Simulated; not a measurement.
## TiFe (Pm-3m): heat capacity C_V against temperature, fitted and tested on a withheld row

System: TiFe (Pm-3m), 1 Ti and 1 Fe in the cell. Cell as run: a = 2.916, b = 2.916, c = 2.916 Å, angles 90.0, 90.0, 90.0°, 2 atoms. From the study “TiFe (Pm-3m): phonons and vibrational spectra”.

Method: DFT PBEsol, scalar-relativistic, plane waves, PAW; PAW set soft_1. Settings shared by all rows: cutoff 420 eV, 16×16×16 k-mesh, 4×4×4 q-mesh, Methfessel-Paxton occupations, smearing width 0.2 eV, PAW set soft 1. This run has no spin polarisation, although Fe can carry a moment. The phonon runs are without spin polarisation, although Fe often carries a moment. These are harmonic frequencies at zero temperature: anharmonic shifts, linewidths and thermal expansion are left out.

Harmonic thermodynamic functions per atom, from the density of states. Interpolated from a 4×4×4 q mesh.

Computed values, one withheld:

```csv
temperature (K),heat capacity C_V (J/mol-atom/K)
0,0.00
50,2.14
100,10.39
200,19.42
300,22.24
400,23.37
500,?
600,24.22
700,24.41
800,24.54
900,24.62
1000,24.68
```

**Question.** What heat capacity C_V should the row at temperature = 500 K hold? Fit a suitable law to the other rows.

**Law.** At high temperature the harmonic heat capacity approaches 3R as C_V = 3R (1 − Θ²/20T² + b/T⁴), a parabola in 1/T², with Θ the second-moment Debye temperature. Only rows above 0.85 × 3R are used. In symbols, C_V = c0 + c1 w + c2 w², w = 10⁴/T², with heat capacity C_V in J/mol-atom/K.

**Fit.** Least squares on 7 rows gives c0 = 24.9417, c1 = -26.3141 and c2 = 18.0269.

```csv
temperature (K),w,computed,fit,computed − fit
300,0.11111,22.24,22.240,0.000
400,0.0625,23.37,23.367,0.003
600,0.027778,24.22,24.225,-0.005
700,0.020408,24.41,24.412,-0.002
800,0.015625,24.54,24.535,0.005
900,0.012346,24.62,24.620,0.000
1000,0.01,24.68,24.680,0.000
```

The intercept, 24.94, stands against 3R = 24.94 J/(mol K). From the linear term, Θ = √(−20 × 10⁴ c1 / c0) = 459 K.

**Prediction.** At temperature = 500 K, w = 0.04, so the law predicts 23.918 J/mol-atom/K. The computed value is 23.92 J/mol-atom/K, within one unit of its last digit of the prediction. The row lies between fitted rows, so this is an interpolation. The miss is of the size of the rounding of the printed values.

Run time: 13 min on 4 threads of Arm Neoverse N1, shared host (DFPT phonons, PBEsol, TiFe, 2 atoms, k-mesh 16×16×16, cutoff 420 eV, q-mesh 4×4×4).

[Logs are printed without paths, hosts, clocks, repeated set-up lines and the standing remarks that a program may print on its own settings, such as how far it seeks lower states.]

[Hosts, paths, dates, database ids (printed as entryN), source tags and the programs' standing remarks are cut or masked in the printed files.]
